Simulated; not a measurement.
# The vacancy V_La in LiLaO2 (P2_1/c) at charge −1, part 2 of 2

One charge state (−1) of a vacancy in LiLaO2 (P2_1/c), run in a cell of 64 host atoms with 1 La taken out.

Plane-wave PAW DFT, PBEsol; relaxation and single points of a defect supercell at fixed charge in a uniform background.

So far: The starting structure; Geometry, PBEsol.

**2. Geometry, PBEsol (continued)**

Level of this step: plane-wave PAW DFT, PBEsol; relaxation of all atoms of a defect supercell at fixed charge in a uniform background.

Relaxation path:

```
step  energy less that of the first step (eV)  largest force component (eV/Å)
   1                                   0.0000                          1.5927
   2                                  -1.8201                          0.9898
   3                                  -2.4534                          0.4330
   4                                  -2.6938                          0.2583
   5                                  -2.7762                          0.2044
   6                                  -2.8540                          0.1500
   7                                  -2.8726                          0.1295
   8                                  -2.8762                          0.1198
   9                                  -2.8878                          0.0622
  10                                  -2.8976                          0.0444
  11                                  -2.8975                          0.0482
  12                                  -2.8976                          0.0444
  13                                  -2.8976                          0.0480
  14                                  -2.8996                          0.0174
```

Relaxation steps 11, 13 were tried and not accepted.

The atoms that moved most (Å, from the sites as typed, ahead of the random displacement, the mean shift of all atoms taken out):

```
atom      dx      dy      dz  length
 Li7   0.358  -0.965   0.014   1.029
Li12  -0.146  -0.084  -0.646   0.667
 Li5  -0.184   0.019  -0.498   0.531
 Li4   0.121   0.070   0.435   0.457
 Li1   0.305  -0.078  -0.236   0.394
 O48  -0.093   0.039  -0.380   0.393
 O33   0.230  -0.144  -0.069   0.280
 O62  -0.104   0.176   0.133   0.244
```

The largest force component ends at 0.0174 eV/Å, within the tolerance of 0.02 eV/Å. The energy fell by 2.90 eV, counted from the randomly displaced start.

The atoms nearest to the centre after the run:

```
atom  distance (Å)
 Li7         1.725
 O56         2.593
 O60         2.617
 Li1         2.623
 O45         2.647
 O39         2.676
 O40         2.678
 O33         2.762
```

**3. Levels and charges at this geometry**

Defect states can disperse in a cell of this size, so the energy is taken again at a 2×2×2 shifted mesh, on the relaxed structure. This run also reports how far each state near the gap is spread, and the spin density at the nuclei.

The sampling is now a 2×2×2 shifted mesh.

qm1_M2.point/input.yaml

```yaml
crystal:
  checkpoint: "../qm1_M2.relax.run"
  host: checkpoint
total_charge: -1
basis:
  ecutwfc: 420
  xc_grid: 2
hamiltonian:
  xc: pbesol
kpoints:
  mp_grid: { grid: [2, 2, 2], shift: [0.5, 0.5, 0.5] }
magnetization:
  spin_polarized: true
  initial_magnetization: 2
  spin_locking: { lock_magnetization: hard }
scf:
  occupations: { method: fermi_dirac, width: 0.01 }
  max_iter: 80
output:
  forces: true
  eigenvalues: true
  charged_corrections:
    epsilon: [4.5, 4.58, 4.51]
    static_epsilon: [[20.94, 0.0, 1.74], [0.0, 19.87, 0.0], [1.74, 0.0, 23.55]]
    defect_position: [0.313469, 0.497877, 0.614032]
  eigenstates: { localisation: true }
  populations: true
  efg: {}
  band_densities: [{ bands: [v1, v1] }, { bands: [c1, c1] }]
  write_density: true
  write_potential: true
  volumetric_format: npy
  elf: true
checkpoint:
  read: "../qm1_M2.relax.run"
  write: "../qm1_M2.point.run"
  compress: false
  write_wavefunctions: false
  write_every: 100000
```

On the command line:

```bash
$ dft run input.yaml --threads 4 --pin off --max-ram 14131MiB --backend cpu --events-out ev --progress --plain --runs-dir out
```

Numbers of over 12 decimals in the logs are rounded to 6 here.

Output:

```text
[...]
crystal.checkpoint: the structure is that of <dir>, a `relax` run, at its step 14: its result, under pbesol at a charge of -1 e; 63 atoms read, 0 with a starting moment; crystal.structure_sha256 for this input is
La: projections on atomic orbitals take those of the free atom [Kr 4d10] 4f0 5s2 5p6 5d1 6s2, of charge +0.00 (hamiltonian.pseudopotentials.projection_atoms); the dataset's partial waves leave at most 1.9e-5 of an orbital's norm unspanned inside its sphere
La: output.efg is read without spin–orbit coupling, which moves field gradients at and beside such atoms by some per cent and up to a factor of two; PAW files take it under magnetization.noncollinear and magnetization.spin_orbit
[...]
Crystal: 63 atoms, lattice volume = 819.245 Å³
Basis set: ecut = 420 eV, 16015 PW (Γ), exchange–correlation on 150×128×150 points (8 copies of the dense FFT grid, shifted against one another)
Bands: 267, of which v1, the nominal top of the filled ones, is band 203 counted from 1 (202 counted from 0)
Symmetry: 1 space group operations
[...]
k-points: 4 of 8 (time reversal used)
[...]
Stability of the state it starts from, as read at its close in the collinear treatment: not read negative (Ritz values of 1 − χ₀K, real part plus size of imaginary part, from 0.95 to 1.1, by its mixing steps under no symmetry); [...]
Starting moments: Σ|m| = 2 μB on 63 of 63 sites; this step starts from the density that it was given
[...]
iter 1 solved again at ethr=6.21e-6 eV; its pass at ethr=3.10e-3 eV (dr2=2.52e-2 eV) is discarded
SCF iter   1: F=—  HF=-113695.950772 eV  |F-HF|=—  |Δ(HF+E_count)|=         —  Δρ=1.93e-3 (↑8.39e-5 ↓1.93e-3)  dr2=2.39e-2  dr2_m=7.13e-3  M=2.000 μB ∫|m|=2.230 μB  β_m=0.30  ethr=6.21e-6  ⟨swp⟩=11.4  Hψ=14385  notcnv=0  defer=4
[...]
spin=Collinear: Kerker preconditioning applied to the charge; magnetization (m = ρ↑ − ρ↓) channel mixes plain (no charge-response kernel on spin).
SCF iter   2: F=—  HF=-113695.949668 eV  |F-HF|=—  |Δ(HF+E_count)|=   1.10e-3  Δρ=1.18e-3 (↑2.57e-4 ↓1.18e-3)  dr2=6.04e-3  dr2_m=3.09e-3  M=2.000 μB ∫|m|=2.229 μB  β_m=0.44  ethr=5.88e-6  ⟨swp⟩=2.6  Hψ=2801  notcnv=0
[...]
SCF iter  18: F=-113695.949624 eV  HF=-113695.949624 eV  |F-HF|=2.36e-9  |Δ(HF+E_count)|=  6.40e-10  Δρ=4.34e-7 (↑2.12e-7 ↓4.34e-7)  dr2=4.51e-9  dr2_m=4.74e-10  M=2.000 μB ∫|m|=2.231 μB  ethr=7.18e-12  ⟨swp⟩=7.0  Hψ=9928  notcnv=0
SCF 1 converged in 18 iterations: F = -113695.949624 eV  dr2 = 4.51e-9
[...]
SCF converged after 18 iterations
[...]
Magnetization: 2.0000 μB (204.0000 up, 202.0000 down)
Absolute magnetization: 2.2333 μB (∫|ρ↑−ρ↓|, with the PAW one-centre terms)
[...]
Per-site moments (μB) at R_I (Å): [(-0.000235521, 0.748631), (-0.000608441, 0.793968), (-0.000288226, 0.775278), [... 60 left out ...]
Free energy (F): -113695.949624 eV
[...]
Internal energy: -113695.942395 eV  (E = F + TS)
E sigma→0 (E₀):  -113695.946009 eV
Entropy (-TS):   -0.007229 eV (-0.115 meV/atom)
Fermi energy:    7.937413 (↑ 9.973617, ↓ 7.921363) eV
[...]
--- Forces (eV/Å), atoms counted from 1 ---
  atom   1  Li     0.01282638     0.01091798     0.00442017
  atom   2  Li     0.00315643    -0.00497382    -0.01362913
  [... 4 atoms left out ...]
  atom   7  Li    -0.01916782     0.00269438    -0.00692808
  [... 25 atoms left out ...]
  atom  33  O      0.00047594     0.03839751     0.03700284
  [... 5 atoms left out ...]
  atom  39  O     -0.02111148    -0.00069992    -0.01815834
  atom  40  O     -0.00814920     0.01654445     0.00904646
  [... 4 atoms left out ...]
  atom  45  O     -0.01996060     0.02591290     0.00101514
  [... 2 atoms left out ...]
  atom  48  O     -0.00398952     0.02590512     0.01022179
  [... 7 atoms left out ...]
  atom  56  O      0.00502456    -0.00689204    -0.01263449
  [... 3 atoms left out ...]
  atom  60  O     -0.00299683     0.01063691    -0.03389753
  [... 3 atoms left out ...]
  max |Σ_I F_I| component: 1.25e-5 eV/Å
--- PAW observables at the nuclei: V_zz in 10²¹ V/m², potentials from the cell's mean, atoms counted from 1 ---
  atom   1  Li V_zz =    -0.334221   η = 0.7000   by run symmetry: allowed
            electrostatic potential = -173.794145 V   contact ρ = 93.204935 e/Å³   contact ρ_s (e/Å³): all electrons -0.004595, valence -0.004498
  atom   2  Li V_zz =    -0.177296   η = 0.3938   by run symmetry: allowed
[...]
atom   7  Li V_zz =    +0.351934   η = 0.7167   by run symmetry: allowed
[...]
atom  33  O  V_zz =    +1.751999   η = 0.9262   by run symmetry: allowed
[...]
atom  39  O  V_zz =    +1.172565   η = 0.6198   by run symmetry: allowed
[...]
atom  40  O  V_zz =    +1.431518   η = 0.9865   by run symmetry: allowed
[...]
atom  45  O  V_zz =    +2.850584   η = 0.3089   by run symmetry: allowed
[...]
atom  48  O  V_zz =    +1.897625   η = 0.3230   by run symmetry: allowed
[...]
atom  56  O  V_zz =    -1.820506   η = 0.5380   by run symmetry: allowed
[...]
atom  60  O  V_zz =    +2.642253   η = 0.6261   by run symmetry: allowed
[...]
--- Charged-cell corrections in eV (Makov–Payne, q = -1.000 e, ε = [4.500, 4.580, 4.510] of the electrons, [[20.940, 0.000, 1.740], [0.000, 19.870, 0.000], [1.740, 0.000, 23.550]] with the ions) ---
[...]
F Makov-Payne    = n/a  (the rows are of the electrons' constant alone; dft place-levels tells what screens the charge)
[...]
--- Band table (eV; the first three rows and the last of 8) ---
[...]
[... further k-points left out ...]
--- Löwdin populations: 63 sites ---
  site symbol       q [e]    m [muB]
     0     Li      2.2572    -0.0012
     1     Li      2.2521    -0.0017
  [... 4 atoms left out ...]
     6     Li      2.2376    -0.0009
  [... 25 atoms left out ...]
    32      O      6.6878     0.1105
  [... 5 atoms left out ...]
    38      O      6.6980     0.0523
    39      O      6.6732     0.0719
  [... 4 atoms left out ...]
    44      O      6.6760     0.1523
  [... 2 atoms left out ...]
    47      O      6.8143     0.0412
  [... 7 atoms left out ...]
    55      O      6.8527     0.0216
  [... 3 atoms left out ...]
    59      O      6.7345     0.1472
  [... 3 atoms left out ...]
  spilling = 0.004568 (of n_electrons = 406.000000)
--- Band densities, each state counted as filled ---
  window                                       electrons  max residual (eV)  cut levels
  bands: [v1, v1]                    1.000000 + 1.000000             7.5e-7           0
  bands: [c1, c1]                    1.000000 + 1.000000             5.3e-5           0
```

Run time: 4.4 min. Hardware: 4 threads of Arm Neoverse V1, shared host; peak memory 4.7 GiB; 17 min of CPU time.

In the SCF lines HF is the Harris–Foulkes energy and dr2 the Hartree energy of the density residual, in eV; the loop may stop once dr2 is under the threshold and the program's other checks hold. Hψ counts applications of the Hamiltonian.

Under PBEsol at a 2×2×2 shifted mesh the largest force component on this structure is 0.07 eV/Å.

States next to the filling edge at the first k-point, on the run's own zero (eigenstates.tsv). The participation number counts the atoms that a state is spread over, of 63; bands count from 0.

```
spin  band  energy (eV)  occupation  participation  largest share on  share
down   196        7.703        1.00           32.3               O50   0.06
down   197        7.725        1.00           30.5               O38   0.07
down   198        7.790        1.00           28.7               O48   0.09
down   199        7.813        1.00           30.2               O62   0.08
down   200        7.860        1.00           27.3               O60   0.09
down   201        7.879        0.99           22.7               O60   0.11
down   202        7.971        0.01           27.0               O45   0.09
down   203        8.011        0.00           26.1               O61   0.09
down   204       12.110        0.00           35.2              La17   0.07
down   205       12.165        0.00           33.5              La19   0.06
down   206       12.225        0.00           33.2              La26   0.07
  up   198        7.694        1.00           25.3               O48   0.11
  up   199        7.719        1.00           25.6               O45   0.10
  up   200        7.730        1.00           33.2               O62   0.07
  up   201        7.765        1.00           23.8               O62   0.10
  up   202        7.818        1.00           30.7               O48   0.06
  up   203        7.856        1.00           31.9               O41   0.05
  up   204       12.105        0.00           35.0              La17   0.07
  up   205       12.161        0.00           33.6              La19   0.07
  up   206       12.221        0.00           33.5              La26   0.07
  up   207       12.273        0.00           29.9              La30   0.08
  up   208       12.334        0.00           33.9              La21   0.05
```

Valence electrons by atom (Löwdin), nearest atoms first, with the excess over far atoms of the same element, which can also hold differences between inequivalent host sites (the log counts sites from 0):

```
atom  distance from the centre (Å)  electrons  excess
 Li7                          1.73      2.238  -0.024
 O56                          2.59      6.853   0.176
 O60                          2.62      6.735   0.058
 Li1                          2.62      2.257  -0.005
 O45                          2.65      6.676  -0.001
 O39                          2.68      6.698   0.021
 O40                          2.68      6.673  -0.004
 O33                          2.76      6.688   0.011
```

The largest moments in the atoms' spheres: O45 0.13, O60 0.12, O61 0.11, O43 0.11, O35 0.09, O33 0.09 μB.

Contact couplings A = (2/3) μ0 ge μB gN μN ρs / (2S h), for each element's most abundant magnetic isotope:

```
atom  isotope  distance from the centre (Å)  contact spin density (e/Å³)  A (MHz)
La28    139La                          4.89                       -0.151     -7.1
La21    139La                          3.80                       -0.136     -6.4
La26    139La                          3.84                       -0.132     -6.2
La24    139La                          3.78                      -0.0972     -4.6
La19    139La                          5.80                      -0.0941     -4.4
La29    139La                          3.53                      -0.0930     -4.4
La17    139La                          5.81                      -0.0903     -4.3
La27    139La                          5.54                      -0.0892     -4.2
La25    139La                          3.65                      -0.0869     -4.1
La23    139La                          3.86                      -0.0698     -3.3
```

Spin density in the ac plane at fractional y = 0.498, through the centre, with atoms of Li and La and O within 0.45 Å of it.

Ten even steps from '0' (0.00 e/Å³) to '9' (0.15 e/Å³), each cell a mean:
```
0000000000000000000000000000000
0000000000000000000000001000000
0000000000015200000000022000000
0000000000035100000000011000000
0000000000000000000000000000000
0000000000000000000000000000000
0000000000000000000000000000000
0022100000000000000000000000000
0264100000000000000000011000000
0121000000000000000000010000000
0000000000000000000000000000000
0000000000000000000000000000000
0000000000000000000000000000000
0000000110000000000000000000000
0000003520000000000000000000210
0000002200000000000000000002310
0000000000000000000000000000000
0000000000000000000000000000000
0000000000000000000000000000000
0000000000000000002200000000000
0000000131000000039600000000000
0000000230000000023100000000000
0000000000000000000000000000000
0000000000000000000000000000000
```
Columns run along a (11.0 Å), rows up along c (11.0 Å). Atoms in or near the plane, at fractional coordinates: Li at (0.45, 0.71), La at (0.82, 0.11), La at (0.19, 0.88), La at (0.69, 0.39), O at (0.63, 0.16), O at (0.38, 0.85), O at (0.87, 0.33), O at (0.74, 0.86).

Electrostatic potential energy in the ac plane at fractional y = 0.498, through the centre, with atoms of Li and La and O within 0.45 Å of it. With pseudopotentials it is smooth inside the atoms' cores, unlike the true potential.

Ten even steps from '_' (-32 eV) to '@' (14 eV), each cell a mean:
```
@@@@@@%%##++==--++##%%@@@@@@@@@@@@@@@@@@@@@@@@%%%%%%@@@@@@@@@@
@@@@%%##--______..**%%%%**++%%@@@@@@@@@@@@@@@@**==**@@@@@@@@@@
@@@@##==__--==__..##%%==__..**@@@@@@@@@@@@@@##::..++@@@@@@@@@@
@@%%**::__......++%%%%--..==%%@@@@@@@@@@@@@@##++**@@@@@@@@@@@@
@@%%##==....::++%%@@@@%%%%@@%%##%%@@@@@@@@@@@@@@@@@@@@@@@@@@@@
%%%%%%##**####%%@@@@@@@@@@##====##@@@@@@@@@@@@@@@@@@@@@@@@%%%%
%%@@@@@@@@@@@@@@@@@@@@@@%%==--==##@@@@@@@@@@@@@@@@@@@@%%##**##
@@%%****%%@@@@@@@@@@@@@@%%****%%@@@@@@@@@@@@@@%%%%@@@@%%****%%
@@++::==@@@@@@@@@@@@@@@@@@@@@@@@@@@@@@@@@@@@**::==%%@@@@%%%%@@
@@****%%@@@@@@@@@@@@@@@@@@@@@@@@%%%%%%@@@@%%==::**@@@@@@@@@@@@
@@@@@@@@@@@@@@@@@@@@@@@@@@@@@@%%%%##%%@@@@@@%%%%@@@@@@@@@@@@@@
@@@@@@@@@@@@@@@@@@@@@@@@@@@@@@@@%%%%@@@@%%%%####%%%%@@@@@@@@@@
@@@@@@@@@@@@@@@@@@@@@@@@@@@@@@@@@@@@%%%%**--::--**%%@@@@@@@@@@
@@@@@@@@@@@@@@@@@@@@@@@@@@@@@@@@@@@@##==________==##@@@@%%%%@@
@@@@@@@@@@@@##==++@@@@@@@@@@@@@@@@%%++__..**..__++%%%%==::==@@
@@@@@@@@@@%%++--##@@@@@@@@@@@@@@@@%%==____..__--##%%**....++@@
@@@@@@@@@@@@%%%%@@@@@@@@@@@@@@@@@@%%**--::::++##@@@@%%**##@@@@
@@@@@@@@@@@@@@@@@@@@@@@@@@%%%%%%%%%%%%####%%%%@@@@@@%%%%@@@@@@
@@@@@@@@@@@@@@@@@@@@@@@@%%##**%%@@@@@@%%@@@@@@%%%%******##%%@@
@@@@@@@@@@@@@@@@%%@@@@@@%%**##%%@@@@++==**@@%%##--..__..==##@@
@@@@@@@@@@@@@@++--**@@@@%%%%%%@@@@++....**@@##--__--::__--##@@
@@@@@@@@@@@@##--==%%@@@@@@@@@@@@@@**==**%%%%++__..==....++%%@@
@@@@@@@@@@@@@@%%%%@@@@@@@@@@@@@@@@@@@@@@@@%%++..____..++%%@@@@
@@@@@@@@@@%%%%%%%%%%@@@@@@@@@@@@@@@@@@@@@@%%##++++++##%%@@@@@@
```
Columns run along a (11.0 Å; values clipped at the 3rd and 97th percentile), rows up along c (11.0 Å). Atoms in or near the plane, at fractional coordinates: Li at (0.45, 0.71), La at (0.82, 0.11), La at (0.19, 0.88), La at (0.69, 0.39), O at (0.63, 0.16), O at (0.38, 0.85), O at (0.87, 0.33), O at (0.74, 0.86).

ELF of down spins in the ac plane at fractional y = 0.498, through the centre, with atoms of Li and La and O within 0.45 Å of it. It is the smooth field of the valence electrons, not physical close to the nuclei.

Values, 13 rows by 16 columns, each cell a mean:
```
0.07 0.13 0.57 0.68 0.66 0.23 0.63 0.56 0.18 0.04 0.07 0.33 0.57 0.57 0.21 0.05
0.08 0.51 0.52 0.35 0.59 0.58 0.76 0.75 0.25 0.03 0.28 0.76 0.79 0.63 0.12 0.08
0.07 0.42 0.68 0.61 0.23 0.63 0.62 0.30 0.06 0.03 0.18 0.47 0.40 0.15 0.04 0.05
0.18 0.42 0.37 0.12 0.05 0.17 0.13 0.65 0.12 0.05 0.04 0.14 0.31 0.26 0.05 0.06
0.70 0.80 0.68 0.20 0.01 0.01 0.02 0.08 0.12 0.07 0.20 0.68 0.79 0.57 0.05 0.17
0.56 0.60 0.31 0.04 0.01 0.02 0.07 0.17 0.06 0.03 0.38 0.71 0.63 0.31 0.05 0.23
0.09 0.07 0.04 0.15 0.27 0.17 0.04 0.06 0.05 0.05 0.30 0.49 0.42 0.09 0.16 0.16
0.25 0.05 0.33 0.67 0.73 0.40 0.06 0.16 0.14 0.37 0.64 0.43 0.73 0.34 0.74 0.69
0.15 0.08 0.61 0.80 0.65 0.20 0.06 0.10 0.08 0.56 0.63 0.64 0.38 0.66 0.78 0.67
0.04 0.05 0.28 0.32 0.14 0.08 0.03 0.04 0.06 0.21 0.40 0.22 0.11 0.36 0.35 0.13
0.06 0.04 0.07 0.32 0.57 0.45 0.05 0.06 0.30 0.69 0.74 0.31 0.53 0.68 0.68 0.14
0.11 0.06 0.33 0.76 0.79 0.55 0.06 0.12 0.61 0.78 0.63 0.45 0.59 0.29 0.69 0.12
0.06 0.05 0.26 0.43 0.35 0.12 0.08 0.09 0.21 0.39 0.16 0.45 0.66 0.55 0.21 0.05
```
Columns run along a (11.0 Å), rows up along c (11.0 Å). Atoms in or near the plane, at fractional coordinates: Li at (0.45, 0.71), La at (0.82, 0.11), La at (0.19, 0.88), La at (0.69, 0.39), O at (0.63, 0.16), O at (0.38, 0.85), O at (0.87, 0.33), O at (0.74, 0.86).

From the caveats of place-levels on the PBEsol run of this state at a 2×2×2 shifted mesh, each cut to its opening words:

- charge −1 (2 μB): it parts from the run at its places by a charge that spreads by about 3.3 Å along one vector (1.3 Å or more is wide), by its potential at epsilon [4.5, 4.58, [...]
- charge −1 (2 μB): its displacements don't fall off away from the defect: farther atoms stand 0.047 Å off the host's places
- charge −1 (2 μB): its moments are held at its close (magnetization.spin_locking), by a field of 0.013 eV a Bohr magneton, and its energy and levels are of the state that this [...]

**4. What came out**

```json
{
 "charge": "−1",
 "total moment": "2.00 μB, locked in the input",
 "energy gained in the first finished relaxation of this state as set up": "2.90 eV, from the randomly displaced start",
 "largest displacement from the ideal sites": "1.03 Å",
 "atoms nearest to the centre": "Li 1.73, O 2.59, O 2.62, Li 2.62, O 2.65, O 2.68, O 2.68 Å",
 "states at the filling edge": "filled in part",
 "largest moment in an atom's sphere": "0.13 μB on O45; 1 other comes within a tenth of that"
}
```

In words: At charge −1 the cell relaxes by 2.90 eV from its start (a figure that depends in part on that start) in its first finished relaxation; after the last one (PBEsol) atoms stand up to 1.03 Å from the ideal sites. place-levels (PBEsol) holds charge −1 at 2 μB (lowest) and 0 μB (0.01 eV over the lowest), and puts (0/−1) at 0.00 eV (with band filling) and (−1/−2) at 0.08 eV above the valence top, with a gap of 3.74 eV. The energy fell by 2.900 eV from the randomly displaced start; against the sites as typed, Li7 ends farthest off, by 1.03 Å, once the mean shift is taken out. Against a neutral run at the same places, place-levels reads the difference in charge as wide (3.32 Å where it is widest against the cell, wide from 1.27 Å); the carrier so read can be that of either run. Under PBEsol at a 2×2×2 shifted mesh, some levels at the filling edge are filled in part, under a smearing of 0.01 eV. Under PBEsol the spin or a carrier reads as spread out; as far as it is, those hyperfine couplings shrink as the cell grows and aren't those of a centre alone. Keep in mind: PBEsol makes the gap too small and tends to spread out bound carriers; spin–orbit coupling, which can matter with heavy atoms, is left out.

[Logs are printed without paths, hosts, clocks, repeated set-up lines and the standing remarks that a program may print on its own settings, such as how far it seeks lower states.]

[Hosts, paths, dates, database ids (printed as entryN), source tags and the programs' standing remarks are cut or masked in the printed files.]

[A defect's name tells the site on which it was built; relaxed atoms can leave that site.]

[For some hosts the program warned that the k-mesh of the response run may be too coarse for force constants and the static dielectric constant; such warnings are not shown here.]
